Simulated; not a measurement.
Records of electronic-structure calculations. Some values are withheld and marked by numbers in brackets.

## Amorphous carbon (207 atoms): a short ab initio trajectory

The cell holds 207 atoms: 207 C. Its edges and angles: a = 12.722 Å, b = 12.722 Å, c = 12.722 Å, α = 90.0°, β = 90.0°, γ = 90.0°. 207 atoms (207 C) placed at random at 2 g/cm^3, melted at 6000 K for 10 ps at fixed volume with the Tersoff potential (Tersoff, Phys. Rev. B 39, 5566 (1989)). Quenched from 6000 K to 300 K at 200 K/ps and fixed volume, held 5 ps, then minimised at fixed cell.

- method: Kohn-Sham DFT, PBE, PAW (set soft_2), plane waves
- program: unnamed code
- settings of one run: cutoff 420 eV, 1×1×1 k-mesh, Fermi-Dirac occupations, smearing width 0.05 eV
- cost: 2 runs, 21 min in all on 4 threads of Arm Neoverse V2, shared host (the runs of this entry)
- notes: One k-point samples the zone, so gaps and level spacings can miss the band edges. The run spans 0.05 ps, too short for its means to be equilibrium values. The pressure of -13 GPa is that of one thermal frame at a volume set beforehand, without the kinetic term. The Brillouin zone is sampled at Γ only, in a cell whose shortest periodic width is 13 Å, which is coarse for a cell with partly filled levels.
- mean temperature, second half: [1]
- temperature swing, second half: 49.57 K
- slope of the conserved energy against time, by least squares: -3.969 meV/atom/ps
- free energy per atom: -249.9330 eV/atom
- pressure: -13.44 GPa
- r.m.s. force component: 1.416 eV/Å
- wall time of the 2 DFT runs: 21 min

Fill in the bracketed values.

[1] mean temperature, second half (amorphous carbon): 888 K. Over the second half of 46 fs the temperature averages 888 K, rising from about 815 to 903 K (means over the first and last quarter of that half). The conserved energy stays within 0.40 meV/atom, peak to peak.

[Hosts, paths, dates, database ids (printed as entryN), source tags and the programs' standing remarks are cut or masked in the printed files.]
